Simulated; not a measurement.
```
! title: Lattice dynamics of Rb (Im-3m, 1 atom in the cell)
! method: DFT PBEsol, scalar-relativistic, plane waves, PAW; PAW set soft_1
! program: unnamed code
! settings of one run: cutoff 420 eV, 12×12×12 k-mesh, 4×4×4 q-mesh, Methfessel-Paxton occupations, smearing width 0.2 eV, PAW set soft 1
! cost: 3 runs, 86 s in all on 4 threads of Intel Xeon Platinum 8488C (Sapphire Rapids), shared host (the runs of this entry)
! notes: The database entry behind the starting cell lists a temperature near 78 K. With no gap, or one that is small against the smearing, the frequencies hang on the k mesh and the smearing, most of all near Kohn anomalies. The PAW files were made for PBE and serve the other functionals too. These are harmonic frequencies at zero temperature: anharmonic shifts, linewidths and thermal expansion are left out.
! space group after relaxation (within 0.01 Å): Im-3m
! volume per atom: 86.3 Å³
! electronic character: no gap on this mesh
! lowest mode on the q mesh (acoustic modes at Γ apart): 6.6 cm⁻¹
! highest frequency on the path or at a solved wavevector: 49.6 cm⁻¹
! zero-point energy per atom: 5.89 meV
! heat capacity at 300 K: 24.9 J/(mol atoms K)
! vibrational entropy at 300 K: 74.2 J/(mol atoms K)
! Debye temperature (second moment): 63 K
! imaginary modes on the 4×4×4 q mesh: none
CELL_PARAMETERS angstrom
-2.78438 2.78438 2.78438
2.78438 -2.78438 2.78438
2.78438 2.78438 -2.78438
ATOMIC_POSITIONS crystal
Rb 0.00000 0.00000 0.00000
```

[Logs are printed without paths, hosts, clocks, repeated set-up lines and the standing remarks that a program may print on its own settings, such as how far it seeks lower states.]

[Hosts, paths, dates, database ids (printed as entryN), source tags and the programs' standing remarks are cut or masked in the printed files.]
